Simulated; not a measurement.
## Formation energy and levels of the vacancy V_Ga in GaN (P6_3mc)

Aim: at which Fermi levels does V_Ga in GaN (P6_3mc) change its charge? The model is a cell of 72 host atoms with 1 Ga taken out.

Method: place-levels on r2SCAN runs: charge-transition levels and formation energies with image-charge correction and potential alignment at the atomic sites; PAW set soft_1.

The experiments to compare with:

For GaN, wurtzite (bulk w-GaN, literature, 300 K), “Vacancy defect in bulk and at (10overline10) surface of GaN: A combined first-principles theoretical and experimental analysis” (2017, arxiv:1710.05670) quotes earlier work: band gap (direct gap at Gamma) 3.4 eV [Rounded room-temperature literature value quoted in passing in the theory part].

This is a report of a sequence of runs, with most program output left out.

## (1) The starting structure

The cell holds 71 atoms: 35 Ga and 36 N. Its edges and angles: a = 9.550 Å, b = 9.550 Å, c = 10.368 Å, α = 90.0°, β = 90.0°, γ = 120.0°. It derives from GaN (space group P6_3mc). Nearest the centre at fractional (0.444, 0.556, 0.500): N11 at 1.95 Å, N42 at 1.95 Å, N34 at 1.95 Å, N39 at 1.95 Å, Ga44 at 3.18 Å, Ga13 at 3.18 Å, Ga36 at 3.18 Å, Ga9 at 3.18 Å.

Coordinates:

```xyz
71
Lattice="9.5498 0.0000 0.0000 -4.7749 8.2704 0.0000 0.0000 0.0000 10.3677" Properties=species:S:1:pos:R:3 pbc="T T T"
Ga    1.5916    0.9189    2.5873
Ga    0.0000    1.8379    5.1792
N     1.5916    0.9189    4.5405
N     0.0000    1.8379    1.9486
Ga    1.5916    0.9189    7.7711
Ga    0.0000    1.8379   10.3630
N     1.5916    0.9189    9.7243
N     0.0000    1.8379    7.1324
Ga    0.0000    3.6757    2.5873
Ga   -1.5916    4.5947    5.1792
N     0.0000    3.6757    4.5405
N    -1.5916    4.5947    1.9486
Ga    0.0000    3.6757    7.7711
Ga   -1.5916    4.5947   10.3630
N     0.0000    3.6757    9.7243
N    -1.5916    4.5947    7.1324
Ga   -1.5916    6.4325    2.5873
Ga   -3.1833    7.3515    5.1792
N    -1.5916    6.4325    4.5405
N    -3.1833    7.3515    1.9486
Ga   -1.5916    6.4325    7.7711
Ga   -3.1833    7.3515   10.3630
N    -1.5916    6.4325    9.7243
N    -3.1833    7.3515    7.1324
Ga    4.7749    0.9189    2.5873
Ga    3.1833    1.8379    5.1792
N     4.7749    0.9189    4.5405
N     3.1833    1.8379    1.9486
Ga    4.7749    0.9189    7.7711
Ga    3.1833    1.8379   10.3630
N     4.7749    0.9189    9.7243
N     3.1833    1.8379    7.1324
Ga    3.1833    3.6757    2.5873
N     3.1833    3.6757    4.5405
N     1.5916    4.5947    1.9486
Ga    3.1833    3.6757    7.7711
Ga    1.5916    4.5947   10.3630
N     3.1833    3.6757    9.7243
N     1.5916    4.5947    7.1324
Ga    1.5916    6.4325    2.5873
Ga    0.0000    7.3515    5.1792
N     1.5916    6.4325    4.5405
N     0.0000    7.3515    1.9486
Ga    1.5916    6.4325    7.7711
Ga    0.0000    7.3515   10.3630
N     1.5916    6.4325    9.7243
N     0.0000    7.3515    7.1324
Ga    7.9582    0.9189    2.5873
Ga    6.3665    1.8379    5.1792
N     7.9582    0.9189    4.5405
N     6.3665    1.8379    1.9486
Ga    7.9582    0.9189    7.7711
Ga    6.3665    1.8379   10.3630
N     7.9582    0.9189    9.7243
N     6.3665    1.8379    7.1324
Ga    6.3665    3.6757    2.5873
Ga    4.7749    4.5947    5.1792
N     6.3665    3.6757    4.5405
N     4.7749    4.5947    1.9486
Ga    6.3665    3.6757    7.7711
Ga    4.7749    4.5947   10.3630
N     6.3665    3.6757    9.7243
N     4.7749    4.5947    7.1324
Ga    4.7749    6.4325    2.5873
Ga    3.1833    7.3515    5.1792
N     4.7749    6.4325    4.5405
N     3.1833    7.3515    1.9486
Ga    4.7749    6.4325    7.7711
Ga    3.1833    7.3515   10.3630
N     4.7749    6.4325    9.7243
N     3.1833    7.3515    7.1324
```

Known beforehand: the electronic dielectric constant, (5.83, 5.83, 6.02), and the static one, (10.10, 10.10, 11.19), computed on the host (DFPT, PBEsol, on the r2SCAN cell), and a cell off the functional's own equilibrium shifts the ionic part.

The cell's shortest repeat is 9.5 Å.

## (2) What was run first

Levels follow from differences of total energies between charge states, each relaxed by itself.

Each atom starts 0.05 Å or so off its site in a random direction: a symmetric start keeps its symmetry, and would miss off-centre moves and Jahn–Teller distortions. Forces are taken at one point at (¼, ¼, ¼). The cell holds 3 electrons more than the neutral one, with a uniform background that keeps it neutral on the whole.

The sampling was tested on the host first: at the k-points planned (1x1x1 shifted 0.25 0.25 0.25) its energy lies -0.023 eV an atom from the dense-mesh value, a large miss, so this sampling is coarse for the host.

One of the inputs; charge, spin and start change from state to state.

The input, qm3.relax/input.yaml:

```yaml
crystal:
  lattice:
    - [3.18327254, 0.0, 0.0]
    - [-1.59163627, 2.75679489, 0.0]
    - [0.0, 0.0, 5.18383161]
  atoms:
    - { symbol: Ga, position: [0.66666667, 0.33333333, 0.49910624] }
    - { symbol: Ga, position: [0.33333333, 0.66666667, 0.99910624] }
    - { symbol: "N", position: [0.66666667, 0.33333333, 0.87589376] }
    - { symbol: "N", position: [0.33333333, 0.66666667, 0.37589376] }
  supercell: [3, 3, 2]
  defects: [{ vacancy: 33 }]
total_charge: -3
basis:
  ecutwfc: 500
  xc_grid: 2
hamiltonian:
  xc: r2scan
  pseudopotentials: { kind: paw, paw: { folder: soft_1 } }
kpoints:
  mp_grid: { grid: [1, 1, 1], shift: [0.25, 0.25, 0.25] }
scf:
  occupations: { method: fixed }
  max_iter: 100
output:
  forces: true
  charged_corrections: { epsilon: [5.83, 5.83, 6.02], static_epsilon: [10.1, 10.1, 11.19] }
relax:
  f_tol: 0.02
  max_steps: 80
  random_displacement: { amplitude: 0.05, seed: 3550 }
checkpoint:
  write: "../qm3.relax.run"
  compress: false
  write_wavefunctions: true
  write_every: 100000
```

Run with:

```sh
dft run input.yaml --threads 8 --pin off --max-ram 15073MiB --backend cpu --events-out ev --progress --plain --runs-dir out
```

The relaxed structure is kept and the sampling changed to a 2×2×2 shifted mesh.

The run of this state that the levels use, under r2SCAN:

The input, qm3.point/input.yaml:

```yaml
crystal:
  checkpoint: "../qm3.relax.run"
  host: checkpoint
total_charge: -3
basis:
  ecutwfc: 500
  xc_grid: 2
hamiltonian:
  xc: r2scan
  pseudopotentials: { kind: paw, paw: { folder: soft_1 } }
kpoints:
  mp_grid: { grid: [2, 2, 2], shift: [0.5, 0.5, 0.5] }
scf:
  occupations: { method: fermi_dirac, width: 0.01 }
  max_iter: 100
output:
  forces: true
  eigenvalues: true
  charged_corrections:
    epsilon: [5.83, 5.83, 6.02]
    static_epsilon: [10.1, 10.1, 11.19]
    defect_position: [0.444444, 0.555556, 0.499553]
  eigenstates: { localisation: true }
  populations: true
checkpoint:
  read: "../qm3.relax.run"
  write: "../qm3.point.run"
  compress: false
  write_wavefunctions: false
  write_every: 100000
```

Relaxations under r2SCAN at one point at (¼, ¼, ¼); times on 8 threads of Arm Neoverse V2, shared host:

```
charge  moment (μB)  occupations        outcome  steps  largest displacement against the far atoms (Å)     time
    −3            0        fixed      converged      6                                            0.17     90 s
    −2            1        fixed      converged      7                                            0.19  5.7 min
    −1            0        fixed  not converged      -                                               -     95 s
    −1            0  fermi-dirac      converged      6                                            0.18  2.5 min
    −1            2        fixed      converged      7                                            0.18  5.7 min
     0            1        fixed      converged     11                                            0.24  7.6 min
     0            3        fixed      converged      6                                            0.21  4.4 min
    +1            0        fixed      converged      5                                            0.22    2 min
    +1            2        fixed      converged      5                                            0.25  3.4 min
```

Single points under r2SCAN at a 2×2×2 shifted mesh; times on 8 threads of Arm Neoverse V2, shared host:

```
charge  moment (μB)  occupations    outcome     time
    −3            0  fermi-dirac  converged     88 s
    −2            1  fermi-dirac  converged  4.6 min
    −1            0  fermi-dirac  converged  3.2 min
    −1            2  fermi-dirac  converged  5.3 min
     0            1  fermi-dirac  converged  5.2 min
     0            3  fermi-dirac  converged  4.4 min
    +1            0  fermi-dirac  converged  2.1 min
    +1            2  fermi-dirac  converged  4.5 min
```

Distances (Å) from the ideal centre to the nearest atoms after relaxation with r2SCAN:

```
charge  moment (μB)      1.      2.      3.      4.       5.       6.
    −3            0  N 2.08  N 2.08  N 2.08  N 2.13  Ga 3.11  Ga 3.12
    −2            1  N 2.10  N 2.10  N 2.10  N 2.13  Ga 3.13  Ga 3.13
    −1            0  N 2.12  N 2.12  N 2.12  N 2.12  Ga 3.14  Ga 3.15
    −1            2  N 2.09  N 2.09  N 2.12  N 2.13  Ga 3.14  Ga 3.14
     0            1  N 2.00  N 2.17  N 2.18  N 2.18  Ga 3.12  Ga 3.13
     0            3  N 2.06  N 2.14  N 2.15  N 2.15  Ga 3.16  Ga 3.16
    +1            0  N 2.13  N 2.16  N 2.17  N 2.17  Ga 3.16  Ga 3.16
    +1            2  N 2.18  N 2.19  N 2.19  N 2.19  Ga 3.20  Ga 3.20
```

## (3) Levels against the band edges, r2SCAN

A charged cell interacts with its images and the background, and its potential has another zero than the host's. place-levels removes the first by a point-charge model, screened by the static dielectric constant since the ions have relaxed around the charge, and the second by comparing potentials at atoms far from the defect.

The host is a run of the defect-free crystal in the same cutoffs, grids and k-points, so that basis and sampling errors cancel in part in the differences. The host is run in a cell of 4 atoms on a matching mesh. Its band edges are searched through the zone by a band path, so the gap is smaller than, or equal to, that on the mesh. Chemical potentials are energies per atom of Ga (alpha-Ga (Cmce)), run with the same functional and cutoff.

The input, levels.point.yaml:

```yaml
host:
  run: host.point.run
states: [qm3.point.run, qm2_M1.point.run, qm1.point.run, qm1_M2.point.run, q0_M1.point.run, q0_M3.point.run, qp1.point.run, qp1_M2.point.run]
geometry_from:
  qm3.point.run: qm3.relax.run
  qm2_M1.point.run: qm2_M1.relax.run
  qm1.point.run: qm1.relax_smeared.run
  qm1_M2.point.run: qm1_M2.relax.run
  q0_M1.point.run: q0_M1.relax.run
  q0_M3.point.run: q0_M3.relax.run
  qp1.point.run: qp1.relax.run
  qp1_M2.point.run: qp1_M2.relax.run
  host.point.run: host.relax.run
chemical_potentials:
  Ga:
    energy: -3790.270342
    dataset: <sha256 of the dataset>
epsilon: [5.83, 5.83, 6.02]
static_epsilon: [10.1, 10.1, 11.19]
vertical:
  - { from: qm3.point.run, to: qm3.point_neutral.run }
  - { from: qm2_M1.point.run, to: qm2_M1.point_neutral.run }
  - { from: qm1.point.run, to: qm1.point_neutral.run }
  - { from: qm1_M2.point.run, to: qm1_M2.point_neutral.run }
  - { from: qp1.point.run, to: qp1.point_neutral.run }
  - { from: qp1_M2.point.run, to: qp1_M2.point_neutral.run }
```

Run with:

```sh
dft place-levels levels.point.yaml -- --threads 8 --pin off --max-ram 15073MiB
```

Wall time 0.85 s (8 threads of Arm Neoverse V2, shared host).

Under r2SCAN the gap is 2.35 eV, (+1/0) 0.00, (0/−1) 0.88, (−1/−2) 1.45, (−2/−3) 1.96 eV.

Levels between the charges placed, in eV above the valence top:

```
        gap (eV)  (+1/0)  (0/−1)  (−1/−2)  (−2/−3)
r2SCAN      2.35    0.00    0.88     1.45     1.96
```

Corrections by state:

```
charge  moment (μB)  image terms and alignment (eV)  band filling (eV)                                  ε used  over the lowest of its charge, as the program ranks them, band filling apart (eV)
    +1          2.0                          -0.144                  -  principal values (10.10, 10.10, 11.19)                                                                              0.000
     0          3.0                           0.000                  -                                       -                                                                              0.000
    −1          2.0                           0.552                  -  principal values (10.10, 10.10, 11.19)                                                                              0.000
    −2          1.0                           1.487                  -  principal values (10.10, 10.10, 11.19)                                                                              0.000
    −3          0.0                           2.786                  -  principal values (10.10, 10.10, 11.19)                                                                              0.000
    +1          0.0                          -0.256                  -  principal values (10.10, 10.10, 11.19)                                                                              1.035
     0          1.0                           0.000                  -                                       -                                                                              0.144
    −1          0.0                           0.571                  -  principal values (10.10, 10.10, 11.19)                                                                              0.528
```

The charged structures listed were also run neutral, and place-levels reads from each pair, by the potential or the spins, how wide the charge is by which they differ; that can be the carrier of either run.

```
charge  rms radius (Å)  spread where it is widest against the cell (Å)  wide from (Å)  reading
    +1             1.7                                            1.19           1.43   narrow
    −1             2.1                                            1.42           1.43   narrow
    −2             2.4                                            1.47           1.43     wide
    −3             3.2                                            1.77           1.43     wide
```

The neutral runs of these pairs need not share the spin of the lowest neutral state, and very wide values only mean spread over the cell.

From the program's caveats on the states, each cut to its opening words:

- charge +1 (2 μB): its alignment with the host at atomic sites is doubtful: the mean over the far sites moves by -0.0555 eV from their farther parts to their nearer, more than [...]
- charge +1 (2 μB), 0 (3 μB), −1 (2 μB), −2 (1 μB), 0 (1 μB): flagged: stability check not made
- charge −1 (2 μB): the host's ions (past the first shell or, of a walk that freed a part, those that it held) aren't shown at rest: they stand up to 0.044 Å off their sites, 0.91 [...]
- charge −2 (1 μB): it parts from the run at its places by a charge that spreads by about 1.5 Å along one vector (1.4 Å or more is wide), by its potential at epsilon [5.83, 5.83, [...]
- charge −2 (1 μB): its alignment with the host at atomic sites is doubtful: the mean over the far sites moves by +0.0591 eV from their farther parts to their nearer, more than [...]
- charge −2 (1 μB): the host's ions (past the first shell or, of a walk that freed a part, those that it held) aren't shown at rest: they stand up to 0.063 Å off their sites, 0.79 [...]
- charge −3: it parts from the run at its places by a charge that spreads by about 1.8 Å along one vector (1.4 Å or more is wide), by its potential at epsilon [5.83, 5.83, [...]
- charge −3: its alignment with the host at atomic sites is doubtful: the mean over the far sites moves by +0.1211 eV from their farther parts to their nearer, more than [...]
- charge +1: it parts from the run at its places by a charge that spreads by about 2.6 Å along one vector (1.4 Å or more is wide), by its potential at epsilon [5.83, 5.83, [...]
- charge +1: its alignment with the host at atomic sites is doubtful: the mean over the far sites moves by -0.1029 eV from their farther parts to their nearer, more than [...]

The host's formation energy from the elements is -0.653 eV per atom; it sets how far the chemical potentials can move.

[end of part 1 of 2]

[Logs are printed without paths, hosts, clocks, repeated set-up lines and the standing remarks that a program may print on its own settings, such as how far it seeks lower states.]

[Hosts, paths, dates, database ids (printed as entryN), source tags and the programs' standing remarks are cut or masked in the printed files.]

[Where a table of states has a column of steps, it counts the stored structures, which are thinned; the runs took as many ionic steps or more.]

[A defect's name tells the site on which it was built; relaxed atoms can leave that site.]

[For some hosts the program warned that the k-mesh of the response run may be too coarse for force constants and the static dielectric constant; such warnings are not shown here.]
